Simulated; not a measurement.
# MgO (Fm-3m): V_Mg, q = 0, part 2 of 2

Aim: the structure, spin and electronic states of V_Mg in MgO (Fm-3m) with charge 0. The model is a cell of 54 host atoms with 1 Mg taken out.

Plane-wave PAW DFT, r2SCAN; relaxation and single points of a defect supercell.

So far: The structure; Relaxation, r2SCAN.

**3. Single point on the relaxed structure**

Level of this step: plane-wave PAW DFT, r2SCAN; single point of a neutral defect supercell on the structure relaxed with r2SCAN; PAW set soft_1.

The relaxed structure is kept and the sampling changed to a 2×2×2 shifted mesh. This run also reports how far each state near the gap is spread, and the spin density at the nuclei.

The sampling is now a 2×2×2 shifted mesh.

The input, q0_M2.point/input.yaml:

```yaml
crystal:
  checkpoint: "../q0_M2.relax.run"
  host: checkpoint
basis:
  ecutwfc: 500
  xc_grid: 2
hamiltonian:
  xc: r2scan
  pseudopotentials: { kind: paw, paw: { folder: soft_1 } }
kpoints:
  mp_grid: { grid: [2, 2, 2], shift: [0.5, 0.5, 0.5] }
magnetization:
  spin_polarized: true
  initial_magnetization: 2
  spin_locking: { lock_magnetization: hard }
scf:
  occupations: { method: fermi_dirac, width: 0.01 }
  max_iter: 80
output:
  forces: true
  eigenvalues: true
  charged_corrections:
    epsilon: 3.24
    static_epsilon: 10.37
    defect_position: [0.666667, 0.666667, 0.333333]
  eigenstates: { localisation: true }
  populations: true
  efg: {}
  band_densities: [{ bands: [v1, v1] }, { bands: [c1, c1] }]
  write_density: true
  write_potential: true
  volumetric_format: npy
  elf: true
checkpoint:
  read: "../q0_M2.relax.run"
  write: "../q0_M2.point.run"
  compress: false
  write_wavefunctions: false
  write_every: 100000
```

Run with:

```
dft run input.yaml --threads 4 --pin off --max-ram 15073MiB --backend cpu --events-out ev --progress --plain --runs-dir out
```

Numbers of over 12 decimals in the logs are rounded to 6 here.

The program printed:

```text
[...]
crystal.checkpoint: the structure is that of <dir>, a `relax` run, at its step 8: its result, under r2scan at a charge of 0 e; 53 atoms read, 0 with a starting moment; crystal.structure_sha256 for this input is
[...]
Crystal: 53 atoms, lattice volume = 502.776 Å³
Basis set: ecut = 500 eV, 12675 PW (Γ), exchange–correlation on 144×144×144 points (8 copies of the dense FFT grid, shifted against one another)
Bands: 265, of which v1, the nominal top of the filled ones, is band 211 counted from 1 (210 counted from 0)
Symmetry: 1 space group operations
[...]
k-points: 4 of 8 (time reversal used)
[...]
Stability of the state it starts from, as read at its close in the collinear treatment: not read, because the mixer in use, unlike msr1, does not test its closes by its own steps (another_mixer); its run was given moments
Starting moments: Σ|m| = 2 μB on 53 of 53 sites; this step starts from the density that it was given
[...]
SCF iter  15: F=-65519.117847 eV  HF=-65519.117847 eV  |F-HF|=5.38e-10  |Δ(HF+E_count)|=   3.37e-9  Δρ=1.20e-6 (↑9.14e-7 ↓1.20e-6)  dr2=1.54e-8  dr2_τ=2.83e-10  dr2_m=1.14e-9  M=2.000 μB ∫|m|=2.257 μB  ethr=2.37e-11  ⟨swp⟩=7.0  Hψ=10161  notcnv=0
SCF 1 converged in 15 iterations: F = -65519.117847 eV  dr2 = 1.54e-8
[...]
this state was not tested for a lower state beside it, because the mixer in use, unlike msr1, does not test its closes by its own steps (another_mixer; see scf.mixing.algorithm and scf.lower_state_search)
SCF converged after 15 iterations
Magnetization: 2.0000 μB (212.0000 up, 210.0000 down)
Absolute magnetization: 2.2544 μB (∫|ρ↑−ρ↓|, with the PAW one-centre terms)
[...]
Per-site moments (μB) at R_I (Å): [(0.000872166, 0.830602), (0.067034, 0.866408), (-0.000511565, 0.866408), [... 50 left out ...]
Free energy (F): -65519.117847 eV
[...]
Internal energy: -65519.111693 eV  (E = F + TS)
E sigma→0 (E₀):  -65519.114770 eV
Entropy (-TS):   -0.006154 eV (-0.116 meV/atom)
Fermi energy:    7.264454 (↑ 10.322486, ↓ 7.264454) eV
[...]
--- Forces (eV/Å), atoms counted from 1 ---
  atom   1  Mg    -0.02617649    -0.03036829     0.09236860
  atom   2  O     -0.00573910     0.00254902     0.00649915
  [... 18 atoms left out ...]
  atom  21  Mg     0.04137734    -0.10971016     0.01093920
  [... 6 atoms left out ...]
  atom  28  O      0.01421794     0.01771303     0.18949133
  [... 3 atoms left out ...]
  atom  32  O     -0.00713795     0.15717477     0.00282309
  [... 1 atom left out ...]
  atom  34  O     -0.18196354    -0.01643050    -0.00656668
  atom  35  Mg     0.10268125    -0.00341539    -0.08016022
  [... 8 atoms left out ...]
  atom  44  O      0.14908935    -0.01049769    -0.00321185
  [... 1 atom left out ...]
  atom  46  O     -0.01273518    -0.17367397    -0.00244822
  atom  47  Mg    -0.00779514     0.10738587    -0.06309421
  [... 2 atoms left out ...]
  atom  50  O      0.01076462     0.01177136    -0.14156915
  [... 1 atom left out ...]
  atom  52  Mg     0.06214501     0.07200195     0.02977097
  [... 1 atom left out ...]
  max |Σ_I F_I| component: 1.21e-2 eV/Å
--- PAW observables at the nuclei: V_zz in 10²¹ V/m², potentials from the cell's mean, atoms counted from 1 ---
  [... 40 lines on atoms farther from the defect left out ...]
  atom  21  Mg V_zz =    -0.266423   η = 0.8637   by run symmetry: allowed
            electrostatic potential = -1105.175716 V   contact ρ = 7811.460062 e/Å³   contact ρ_s (e/Å³): all electrons -0.065176, valence -0.063540
  [... 12 lines on atoms farther from the defect left out ...]
  atom  28  O  V_zz =    +3.044406   η = 0.1695   by run symmetry: allowed
[...]
atom  32  O  V_zz =    +3.585771   η = 0.1482   by run symmetry: allowed
[...]
atom  34  O  V_zz =    +3.169047   η = 0.1636   by run symmetry: allowed
[...]
atom  35  Mg V_zz =    -0.272582   η = 0.9025   by run symmetry: allowed
[...]
atom  44  O  V_zz =    +3.712816   η = 0.1444   by run symmetry: allowed
[...]
atom  46  O  V_zz =    +3.303604   η = 0.1581   by run symmetry: allowed
[...]
atom  47  Mg V_zz =    -0.269954   η = 0.8947   by run symmetry: allowed
[...]
atom  50  O  V_zz =    +3.835008   η = 0.1407   by run symmetry: allowed
[...]
atom  52  Mg V_zz =    -0.273734   η = 0.5923   by run symmetry: allowed
[...]
--- Band table (eV; the first three rows and the last of 8) ---
[...]
[... further k-points left out ...]
--- Löwdin populations: 53 sites ---
  site symbol       q [e]    m [muB]
     0     Mg      8.4356    -0.0050
     1      O      7.3826     0.0725
  [... 18 atoms left out ...]
    20     Mg      8.4279    -0.0040
  [... 6 atoms left out ...]
    27      O      7.3119     0.2026
  [... 3 atoms left out ...]
    31      O      7.2987     0.2222
  [... 1 atom left out ...]
    33      O      7.3088     0.2072
    34     Mg      8.4281    -0.0039
  [... 8 atoms left out ...]
    43      O      7.2955     0.2269
  [... 1 atom left out ...]
    45      O      7.3056     0.2120
    46     Mg      8.4281    -0.0039
  [... 2 atoms left out ...]
    49      O      7.2924     0.2315
  [... 1 atom left out ...]
    51     Mg      8.4283    -0.0038
  [... 1 atom left out ...]
  spilling = 0.008331 (of n_electrons = 422.000000)
--- Band densities, each state counted as filled ---
  window                                       electrons  max residual (eV)  cut levels
  bands: [v1, v1]                    1.000000 + 1.000000             2.6e-4           2
  bands: [c1, c1]                    1.000000 + 1.000000             3.2e-4           2
```

Wall time 3.5 min (4 threads of Arm Neoverse V1, shared host); peak memory 3.8 GiB.

Under r2SCAN at a 2×2×2 shifted mesh the largest force component on this structure is 0.19 eV/Å, so it isn't at rest in these settings.

States next to the filling edge at the first k-point, on the run's own zero (eigenstates.tsv). The participation number counts the atoms that a state is spread over, of 53; bands count from 0.

```
spin  band  energy (eV)  occupation  participation  largest share on  share
down   202        6.811        1.00           22.1               O28   0.06
down   203        6.827        1.00           23.2               O28   0.08
down   204        6.827        1.00           23.2               O46   0.08
down   205        6.921        1.00           24.6               O38   0.07
down   206        6.922        1.00           24.6               O48   0.06
down   207        7.006        1.00           17.6               O28   0.09
down   208        7.329        0.00            9.9               O46   0.21
down   209        7.330        0.00            9.9               O28   0.18
down   210        7.399        0.00           17.5               O32   0.13
down   211        7.400        0.00           17.5               O44   0.12
down   212       13.542        0.00           52.7                O6   0.02
  up   206        6.719        1.00           21.5               O34   0.08
  up   207        6.793        1.00           30.9               O22   0.05
  up   208        6.856        1.00           27.7                O4   0.05
  up   209        6.857        1.00           27.6               O28   0.06
  up   210        7.139        1.00           29.5               O10   0.04
  up   211        7.139        1.00           29.4               O22   0.05
  up   212       13.499        0.00           52.8                O6   0.02
  up   213       15.422        0.00           52.2               O16   0.02
  up   214       16.108        0.00           48.6                O6   0.05
  up   215       16.177        0.00           47.3               O48   0.03
  up   216       16.177        0.00           47.3               O20   0.04
```

Valence electrons by atom (Löwdin), nearest atoms first, with the excess over far atoms of the same element, which can also hold differences between inequivalent host sites (the log counts sites from 0):

```
atom  distance from the centre (Å)  electrons  excess
 O34                          2.22      7.309  -0.086
 O50                          2.22      7.292  -0.102
 O46                          2.22      7.306  -0.089
 O32                          2.22      7.299  -0.096
 O28                          2.22      7.312  -0.083
 O44                          2.22      7.296  -0.099
Mg35                          2.91      8.428  -0.007
Mg47                          2.91      8.428  -0.007
```

The largest moments in the atoms' spheres: O50 0.20, O44 0.20, O32 0.20, O46 0.19, O34 0.18, O28 0.18 μB.

Contact couplings A = (2/3) μ0 ge μB gN μN ρs / (2S h), for each element's most abundant magnetic isotope:

```
atom  isotope  distance from the centre (Å)  contact spin density (e/Å³)  A (MHz)
 O50      17O                          2.22                        0.210     -9.4
 O44      17O                          2.22                        0.205     -9.2
 O32      17O                          2.22                        0.201     -9.0
 O46      17O                          2.22                        0.190     -8.5
 O34      17O                          2.22                        0.185     -8.3
 O28      17O                          2.22                        0.181     -8.1
  O2      17O                          4.71                       0.0543     -2.4
 O42      17O                          4.70                       0.0526     -2.4
 O18      17O                          4.70                       0.0516     -2.3
 O12      17O                          4.70                       0.0487     -2.2
```

Spin density in the ac plane at fractional y = 0.667, through the centre, with atoms of Mg within 0.45 Å of it.

Ten even steps from '0' (-1.25 × 1e-3 e/Å³) to '9' (0.85 × 1e-3 e/Å³), each cell a mean:
```
2354434555544445434432344
4554444445554455555544444
4444444344544454455545554
3444344434554444444544554
3444344444555455444444454
4444445544455455555544455
5444445444444445455444455
5543344314422234334444455
5554444446421123664444445
5555554444422432244445554
4454555322223673012235554
4444455321333475113323454
4444444421465344126842344
4455555432377422115973244
4554455443234322212442244
2554445437200111221100047
4454445545411221121222015
4555445544423773112257522
2444445444422695113247841
1354444444431354015633531
2355444444554222005952221
3455555544555433202662233
4444445555444444642221246
2444344555544444454211245
```
Columns run along a (8.9 Å), rows up along c (8.9 Å). Atoms in or near the plane, at fractional coordinates: Mg at (0.99, 0.01), Mg at (0.00, 0.33), Mg at (0.00, 0.67), Mg at (0.33, 0.00), Mg at (0.34, 0.33), Mg at (0.34, 0.66), Mg at (0.67, 0.00), Mg at (0.67, 0.66).

ELF of down spins in the ac plane at fractional y = 0.667, through the centre, with atoms of Mg within 0.45 Å of it. It is the smooth field of the valence electrons, not physical close to the nuclei.

Values, 13 rows by 16 columns, each cell a mean:
```
0.26 0.15 0.09 0.15 0.12 0.23 0.26 0.06 0.15 0.10 0.20 0.27 0.10 0.12 0.12 0.16
0.06 0.07 0.09 0.24 0.19 0.06 0.07 0.06 0.19 0.24 0.07 0.07 0.06 0.13 0.26 0.13
0.08 0.24 0.18 0.07 0.07 0.06 0.18 0.23 0.09 0.07 0.06 0.12 0.26 0.13 0.07 0.07
0.20 0.11 0.16 0.06 0.22 0.22 0.12 0.16 0.09 0.16 0.24 0.14 0.14 0.13 0.09 0.27
0.22 0.19 0.07 0.09 0.16 0.20 0.26 0.06 0.09 0.11 0.22 0.26 0.09 0.09 0.08 0.22
0.12 0.08 0.09 0.26 0.15 0.11 0.15 0.05 0.17 0.16 0.08 0.15 0.06 0.15 0.26 0.10
0.08 0.19 0.13 0.11 0.12 0.07 0.13 0.12 0.06 0.09 0.05 0.08 0.15 0.10 0.12 0.10
0.12 0.16 0.21 0.06 0.17 0.18 0.10 0.16 0.07 0.02 0.02 0.05 0.15 0.12 0.08 0.21
0.22 0.12 0.07 0.06 0.21 0.18 0.24 0.05 0.05 0.02 0.01 0.01 0.03 0.05 0.08 0.25
0.21 0.12 0.10 0.22 0.11 0.17 0.21 0.06 0.15 0.11 0.03 0.02 0.03 0.10 0.15 0.11
0.07 0.12 0.09 0.18 0.17 0.07 0.11 0.10 0.12 0.15 0.06 0.06 0.08 0.06 0.15 0.11
0.08 0.22 0.22 0.06 0.10 0.09 0.16 0.26 0.10 0.08 0.12 0.08 0.20 0.11 0.06 0.14
0.23 0.10 0.11 0.06 0.26 0.21 0.16 0.10 0.08 0.18 0.23 0.22 0.08 0.09 0.11 0.26
```
Columns run along a (8.9 Å), rows up along c (8.9 Å). Atoms in or near the plane, at fractional coordinates: Mg at (0.99, 0.01), Mg at (0.00, 0.33), Mg at (0.00, 0.67), Mg at (0.33, 0.00), Mg at (0.34, 0.33), Mg at (0.34, 0.66), Mg at (0.67, 0.00), Mg at (0.67, 0.66).

Valence density in the ac plane at fractional y = 0.667, through the centre, with atoms of Mg within 0.45 Å of it. It is the smooth field of the valence electrons, not physical close to the nuclei.

Values in e/Å³, 13 rows by 16 columns, each cell a mean:
```
 8  1  0  0  1  9  4  0  0  0  5  7  0  0  0  2
 0  0  0  0  0  0  0  0  0  0  0  0  0  0  0  0
 0  0  0  0  0  0  0  0  0  0  0  0  0  0  0  0
 5  0  0  0  2  7  1  0  0  1  7  2  0  0  0  7
17  2  0  0  2 18  7  0  0  1 14 12  0  0  0  6
 1  0  0  0  0  1  1  0  0  0  0  1  0  0  0  0
 0  0  0  0  0  0  0  0  0  0  0  0  0  0  0  0
 1  0  0  0  1  3  0  0  0  0  0  0  0  0  0  3
16  1  0  0  3 20  6  0  0  0  0  0  0  0  0 12
 4  1  0  0  0  2  3  0  0  0  0  0  0  0  0  1
 0  0  0  0  0  0  0  0  0  0  0  0  0  0  0  0
 0  0  0  0  1  0  0  0  0  0  1  0  0  0  0  1
12  0  0  0  5 16  2  0  0  2 16  7  0  0  1 13
```
Columns run along a (8.9 Å), rows up along c (8.9 Å). Atoms in or near the plane, at fractional coordinates: Mg at (0.99, 0.01), Mg at (0.00, 0.33), Mg at (0.00, 0.67), Mg at (0.33, 0.00), Mg at (0.34, 0.33), Mg at (0.34, 0.66), Mg at (0.67, 0.00), Mg at (0.67, 0.66).

From the caveats of place-levels on the r2SCAN run of this state at a 2×2×2 shifted mesh, each cut to its opening words:

- charge 0 (2 μB): its alignment with the host at atomic sites is doubtful: the cell is too small to show whether the defect's potential has decayed: take a larger one
- charge 0 (2 μB): flagged: stability check not made

**4. What came out**

* charge: 0
* total moment: 2.00 μB, locked in the input
* energy gained in the first finished relaxation of this state as set up: 1.39 eV, from the randomly displaced start
* largest displacement from the ideal sites: 0.12 Å
* atoms nearest to the centre: O 2.22, O 2.22, O 2.22, O 2.22, O 2.22, O 2.22 Å
* states at the filling edge: filled in part
* largest moment in an atom's sphere: 0.20 μB on O50; 3 others come within a tenth of that

**Reading.** At charge 0 the cell relaxes by 1.39 eV from its start (a figure that depends in part on that start) in its first finished relaxation; after the last one (r2SCAN) atoms stand up to 0.12 Å from the ideal sites. place-levels (r2SCAN) holds charge 0 at 2 μB (lowest) and 0 μB (0.13 eV over the lowest), and puts (+1/0) at 0.00 eV (with band filling) and (0/−1) at 0.34 eV above the valence top, with a gap of 5.68 eV. The energy fell by 1.393 eV from the randomly displaced start; against the sites as typed, O28 ends farthest off, by 0.12 Å, once the mean shift is taken out. Under r2SCAN at a 2×2×2 shifted mesh, some levels at the filling edge are filled in part, under a smearing of 0.01 eV. Under r2SCAN the spin or a carrier reads as spread out; as far as it is, those hyperfine couplings shrink as the cell grows and aren't those of a centre alone. What this leaves open: the images are only 8.9 Å apart; r2SCAN makes the gap too small and tends to spread out bound carriers; force components of up to 0.19 eV/Å remain in a run at the final settings.

[Logs are printed without paths, hosts, clocks, repeated set-up lines and the standing remarks that a program may print on its own settings, such as how far it seeks lower states.]

[Hosts, paths, dates, database ids (printed as entryN), source tags and the programs' standing remarks are cut or masked in the printed files.]

[A defect's name tells the site on which it was built; relaxed atoms can leave that site.]

[For some hosts the program warned that the k-mesh of the response run may be too coarse for force constants and the static dielectric constant; such warnings are not shown here.]
